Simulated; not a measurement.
# GaN (P6_3mc): Ba_Ga, q = 0, part 2 of 2

How does the lattice of GaN (P6_3mc) respond to Ba_Ga at charge 0, and which states lie at the filling edge? The model is a cell of 72 host atoms with 1 Ga taken out and 1 Ba put in.

Plane-wave PAW DFT, r2SCAN; relaxation and single points of a defect supercell.

So far: Starting point; Geometry, r2SCAN.

**2. Geometry, r2SCAN (continued)**

Level of this step: plane-wave PAW DFT, r2SCAN; relaxation of all atoms of a defect supercell; PAW set soft_1.

The steps of the relaxation:

| step | energy less that of the first step (eV) | largest force component (eV/Å) |
| --- | --- | --- |
| 1 | 0.0000 | 10.6508 |
| 2 | -6.2403 | 5.5908 |
| 3 | -9.1421 | 1.7315 |
| 4 | -9.6422 | 0.3888 |
| 5 | -9.6154 | 0.4872 |
| 6 | -9.6788 | 0.2564 |
| 7 | -9.6930 | 0.1568 |
| 8 | -9.6822 | 0.3683 |
| 9 | -9.7141 | 0.0680 |
| 10 | -9.7187 | 0.1426 |
| 11 | -9.7217 | 0.0469 |
| 12 | -9.7221 | 0.0440 |
| 13 | -9.7226 | 0.0112 |

Relaxation steps 5, 8 were tried and not accepted.

The atoms that moved most (Å, from the sites as typed, ahead of the random displacement, the mean shift of all atoms taken out):

```
atom      dx      dy      dz  length
 N35   0.475  -0.274  -0.216   0.590
 N40  -0.025   0.015   0.453   0.454
 N11  -0.305  -0.144  -0.138   0.365
 N43  -0.027   0.332  -0.138   0.361
Ba34   0.167  -0.100  -0.010   0.195
Ga33   0.079  -0.045  -0.146   0.172
Ga37   0.007  -0.004   0.117   0.117
Ga13  -0.042  -0.003   0.105   0.113
```

The largest force component ends at 0.0112 eV/Å, within the tolerance of 0.02 eV/Å. The energy fell by 9.72 eV, counted from the randomly displaced start.

Neighbours of Ba34 at the end:

| atom | distance (Å) |
| --- | --- |
| N35 | 2.350 |
| N11 | 2.403 |
| N43 | 2.404 |
| N40 | 2.426 |
| Ga26 | 3.126 |
| Ga58 | 3.128 |
| N36 | 3.175 |
| Ga37 | 3.181 |
| Ga2 | 3.223 |
| Ga66 | 3.228 |
| Ga33 | 3.233 |

**3. Single point on the relaxed structure**

The relaxed structure is kept and the sampling changed to a 2×2×2 shifted mesh. This run also reports how far each state near the gap is spread, and the spin density at the nuclei.

The sampling is now a 2×2×2 shifted mesh.

q0_M1.point/input.yaml reads:

```yaml
crystal:
  checkpoint: "../q0_M1.relax.run"
  host: checkpoint
basis:
  ecutwfc: 500
  xc_grid: 2
hamiltonian:
  xc: r2scan
  pseudopotentials: { kind: paw, paw: { folder: soft_1 } }
kpoints:
  mp_grid: { grid: [2, 2, 2], shift: [0.5, 0.5, 0.5] }
magnetization:
  spin_polarized: true
  initial_magnetization: 1
  spin_locking: { lock_magnetization: hard }
scf:
  occupations: { method: fermi_dirac, width: 0.01 }
  max_iter: 60
output:
  forces: true
  eigenvalues: true
  charged_corrections:
    epsilon: [5.83, 5.83, 6.02]
    static_epsilon: [10.1, 10.1, 11.19]
    defect_position: [0.444444, 0.555556, 0.499553]
  eigenstates: { localisation: true }
  populations: true
  efg: {}
checkpoint:
  read: "../q0_M1.relax.run"
  write: "../q0_M1.point.run"
  compress: false
  write_wavefunctions: false
  write_every: 100000
```

The run is started by

```
$ dft run input.yaml --threads 4 --pin off --max-ram 15073MiB --backend cpu --events-out ev --progress --plain --runs-dir out
```

Numbers of over 12 decimals in the logs are rounded to 6 here.

What it wrote:

```text
[...]
crystal.checkpoint: the structure is that of <dir>, a `relax` run, at its step 13: its result, under r2scan at a charge of 0 e; 72 atoms read, 0 with a starting moment; crystal.structure_sha256 for this input is
Ba: output.efg is read without spin–orbit coupling, which moves field gradients at and beside such atoms by some per cent and up to a factor of two; PAW files take it under magnetization.noncollinear and magnetization.spin_orbit
[...]
Crystal: 72 atoms, lattice volume = 818.845 Å³
Basis set: ecut = 500 eV, 20899 PW (Γ), exchange–correlation on 144×144×160 points (8 copies of the dense FFT grid, shifted against one another)
Bands: 395, of which v1, the nominal top of the filled ones, is band 323 counted from 1 (322 counted from 0)
Symmetry: 1 space group operations
[...]
k-points: 4 of 8 (time reversal used)
[...]
Stability of the state it starts from, as read at its close in the collinear treatment: not read, because the mixer in use, unlike msr1, does not test its closes by its own steps (another_mixer); its run was given moments
Starting moments: Σ|m| = 1 μB on 72 of 72 sites; this step starts from the density that it was given
[...]
SCF iter  12: F=-152519.383986 eV  HF=-152519.383986 eV  |F-HF|=1.02e-8  |Δ(HF+E_count)|=   1.11e-8  Δρ=1.29e-6 (↑1.14e-6 ↓1.29e-6)  dr2=2.36e-8  dr2_τ=2.44e-10  dr2_m=4.12e-10  M=1.000 μB ∫|m|=1.181 μB  ethr=8.92e-12  ⟨swp⟩=3.0  Hψ=6452  notcnv=0
SCF 1 converged in 12 iterations: F = -152519.383986 eV  dr2 = 2.36e-8
[...]
this state was not tested for a lower state beside it, because the mixer in use, unlike msr1, does not test its closes by its own steps (another_mixer; see scf.mixing.algorithm and scf.lower_state_search)
SCF converged after 12 iterations
Magnetization: 1.0000 μB (323.0000 up, 322.0000 down)
Absolute magnetization: 1.1833 μB (∫|ρ↑−ρ↓|, with the PAW one-centre terms)
[...]
Per-site moments (μB) at R_I (Å): [(2.1763400653643835e-5, 0.796949), (0.000547752, 0.779574), (0.000712998, 0.800174), [... 69 left out ...]
Free energy (F): -152519.383986 eV
[...]
Internal energy: -152519.383986 eV  (E = F + TS)
E sigma→0 (E₀):  -152519.383986 eV
Fermi energy:    10.386387 (↑ 11.543724, ↓ 10.386387) eV
[...]
--- Forces (eV/Å), atoms counted from 1 ---
  atom   1  Ga    -0.02903867    -0.00215098    -0.00188361
  atom   2  Ga    -0.03439924     0.04888583    -0.03653150
  [... 7 atoms left out ...]
  atom  10  Ga     0.02684434    -0.02060509    -0.00403151
  atom  11  N      0.11133964    -0.03974747    -0.00664423
  [... 22 atoms left out ...]
  atom  34  Ba    -0.15043344     0.08897648     0.10144869
  atom  35  N      0.07175881    -0.04289860    -0.08811340
  atom  36  N      0.00319070     0.00115272    -0.00421140
  [... 3 atoms left out ...]
  atom  40  N     -0.03245110     0.01172428     0.08743146
  [... 1 atom left out ...]
  atom  42  Ga     0.02689489    -0.02090018     0.00241650
  atom  43  N      0.08347944    -0.07569328    -0.00230028
  [... 22 atoms left out ...]
  atom  66  Ga    -0.05794838     0.00511226    -0.03218605
  [... 6 atoms left out ...]
  max |Σ_I F_I| component: 3.90e-3 eV/Å
--- PAW observables at the nuclei: V_zz in 10²¹ V/m², potentials from the cell's mean, atoms counted from 1 ---
  [... 2 lines on atoms farther from the defect left out ...]
  atom   2  Ga V_zz =    +4.013074   η = 0.2485   by run symmetry: allowed
            electrostatic potential = -4135.785118 V   contact ρ = 191345.490532 e/Å³   contact ρ_s (e/Å³): all electrons -0.099009, valence -0.098056
  [... 14 lines on atoms farther from the defect left out ...]
  atom  10  Ga V_zz =    -4.118751   η = 0.5494   by run symmetry: allowed
[...]
atom  11  N  V_zz =    -5.295716   η = 0.0354   by run symmetry: allowed
[...]
atom  34  Ba V_zz =   -12.126745   η = 0.9802   by run symmetry: allowed
[...]
atom  35  N  V_zz =    +2.803460   η = 0.0832   by run symmetry: allowed
[...]
atom  36  N  V_zz =    +0.822407   η = 0.2716   by run symmetry: allowed
[...]
atom  40  N  V_zz =    -5.776860   η = 0.0778   by run symmetry: allowed
[...]
atom  42  Ga V_zz =    -4.105279   η = 0.5818   by run symmetry: allowed
[...]
atom  43  N  V_zz =    -5.342313   η = 0.0345   by run symmetry: allowed
[...]
atom  66  Ga V_zz =    +4.023034   η = 0.2498   by run symmetry: allowed
[...]
--- Band table (eV; the first three rows and the last of 8) ---
[...]
[... further k-points left out ...]
--- Löwdin populations: 72 sites ---
  site symbol       q [e]    m [muB]
     0     Ga     12.1475    -0.0001
     1     Ga     12.2072    -0.0026
  [... 7 atoms left out ...]
     9     Ga     12.1903    -0.0033
    10      N      5.9730     0.0902
  [... 22 atoms left out ...]
    33     Ba      7.8536     0.0504
    34      N      5.7960     0.5899
    35      N      5.8200     0.0143
  [... 3 atoms left out ...]
    39      N      5.9725     0.0667
  [... 1 atom left out ...]
    41     Ga     12.1902    -0.0031
    42      N      5.9742     0.0863
  [... 22 atoms left out ...]
    65     Ga     12.2068    -0.0025
  [... 6 atoms left out ...]
  spilling = 0.002236 (of n_electrons = 645.000000)
```

It took 11 min on 4 threads of Arm Neoverse V1, shared host; peak memory 8 GiB.

In the SCF lines HF is the Harris–Foulkes energy and dr2 the Hartree energy of the density residual, in eV; the loop may stop once dr2 is under the threshold and the program's other checks hold. Hψ counts applications of the Hamiltonian.

Under r2SCAN at a 2×2×2 shifted mesh the largest force component on this structure is 0.15 eV/Å, so it isn't at rest in these settings.

States next to the filling edge at the first k-point, on the run's own zero (eigenstates.tsv). The participation number counts the atoms that a state is spread over, of 72; bands count from 0.

```
spin  band  energy (eV)  occupation  participation  largest share on  share
down   316        9.195        1.00           41.2               N60   0.05
down   317        9.341        1.00           44.5               N11   0.04
down   318        9.426        1.00           45.8               N11   0.04
down   319        9.729        1.00            9.4               N43   0.19
down   320        9.946        1.00            5.2               N40   0.41
down   321       10.206        1.00            7.1               N43   0.26
down   322       10.668        0.00            4.9               N35   0.41
down   323       13.640        0.00           67.5               N24   0.02
down   324       14.312        0.00           55.0               N64   0.04
down   325       14.454        0.00           58.7               N36   0.03
down   326       14.657        0.00           62.4              Ba34   0.04
  up   317        9.213        1.00           39.3               N11   0.06
  up   318        9.330        1.00           45.4                N8   0.04
  up   319        9.412        1.00           45.5               N47   0.03
  up   320        9.729        1.00            8.2               N11   0.24
  up   321        9.918        1.00            4.6               N40   0.44
  up   322       10.087        1.00            5.6               N11   0.28
  up   323       13.624        0.00           67.6                N3   0.02
  up   324       14.290        0.00           54.6               N64   0.04
  up   325       14.433        0.00           58.9               N36   0.03
  up   326       14.649        0.00           62.1              Ba34   0.04
  up   327       14.683        0.00           61.3              Ba34   0.03
```

Under r2SCAN at the first k-point of a 2×2×2 shifted mesh, the highest filled state is spin down, spread over 7 of 72 atoms, and the lowest empty one, 0.46 eV above it, is spin down, spread over 5 of 72 atoms.

Valence electrons by atom (Löwdin), nearest atoms first, with the excess over far atoms of the same element, which can also hold differences between inequivalent host sites (the log counts sites from 0):

```
atom  distance from the centre (Å)  electrons  excess
Ba34                          0.20      7.854       -
 N11                          2.30      5.973   0.152
 N43                          2.31      5.974   0.153
 N40                          2.41      5.973   0.152
 N35                          2.54      5.796  -0.025
 N36                          3.18      5.820  -0.001
Ga10                          3.21     12.190   0.046
Ga42                          3.21     12.190   0.046
```

The largest moments in the atoms' spheres: N35 0.43, N11 0.07, N43 0.06, N59 0.05, Ba34 0.05, N27 0.05 μB.

Isotropic hyperfine couplings from the contact spin densities (Fermi contact term with core polarisation, no dipolar part), the largest:

| atom | isotope | distance from the centre (Å) | contact spin density (e/Å³) | A (MHz) |
| --- | --- | --- | --- | --- |
| Ga58 | 69Ga | 3.30 | -0.413 | -65.8 |
| Ga26 | 69Ga | 3.29 | -0.411 | -65.4 |
| Ga33 | 69Ga | 3.35 | -0.344 | -54.9 |
| N35 | 14N | 2.54 | 0.666 | 31.9 |
| Ga2 | 69Ga | 3.21 | -0.0990 | -15.8 |
| Ga66 | 69Ga | 3.22 | -0.0950 | -15.2 |
| Ga10 | 69Ga | 3.21 | -0.0858 | -13.7 |
| Ga50 | 69Ga | 5.50 | -0.0832 | -13.3 |
| Ga42 | 69Ga | 3.21 | -0.0814 | -13.0 |
| Ga9 | 69Ga | 3.25 | -0.0705 | -11.2 |

From the caveats of place-levels on the r2SCAN run of this state at a 2×2×2 shifted mesh, each cut to its opening words:

- charge 0 (1 μB): its displacements don't fall off away from the defect: farther atoms stand 0.026 Å off the host's places
- charge 0 (1 μB): flagged: stability check not made

**4. What came out**

| Property | Result |
| --- | --- |
| charge | 0 |
| total moment | 1.00 μB, locked in the input |
| energy gained in the first finished relaxation of this state as set up | 9.72 eV, from the randomly displaced start |
| largest displacement from the ideal sites | 0.59 Å |
| neighbours of Ba34 | N 2.35, N 2.40, N 2.40, N 2.43, Ga 3.13, Ga 3.13, N 3.18, Ga 3.18 Å |
| move of Ba34 off its site | 0.19 Å |
| highest filled state at the first k-point | spin down, spread over 7 of 72 atoms |
| lowest empty state at the first k-point | 0.46 eV above it, spin down, spread over 5 of 72 atoms |
| largest moment in an atom's sphere | 0.43 μB on N35 |

What this shows: At charge 0 the cell relaxes by 9.72 eV from its start (a figure that depends in part on that start) in its first finished relaxation; after the last one (r2SCAN) atoms stand up to 0.59 Å from the ideal sites; at the first k-point the highest filled state is spread over 7 of 72 atoms and the lowest empty one lies 0.46 eV above it. place-levels (r2SCAN) holds charge 0 at 1 μB, and puts (+1/0) at 0.27 eV and (0/−1) at 0.84 eV above the valence top, with a gap of 2.35 eV. The energy fell by 9.723 eV from the randomly displaced start; against the sites as typed, N35 ends farthest off, by 0.59 Å, once the mean shift is taken out. What this leaves open: r2SCAN makes the gap too small and tends to spread out bound carriers; spin–orbit coupling, which can matter with heavy atoms, is left out; force components of up to 0.15 eV/Å remain in a run at the final settings.

[Logs are printed without paths, hosts, clocks, repeated set-up lines and the standing remarks that a program may print on its own settings, such as how far it seeks lower states.]

[Hosts, paths, dates, database ids (printed as entryN), source tags and the programs' standing remarks are cut or masked in the printed files.]

[A defect's name tells the site on which it was built; relaxed atoms can leave that site.]

[For some hosts the program warned that the k-mesh of the response run may be too coarse for force constants and the static dielectric constant; such warnings are not shown here.]
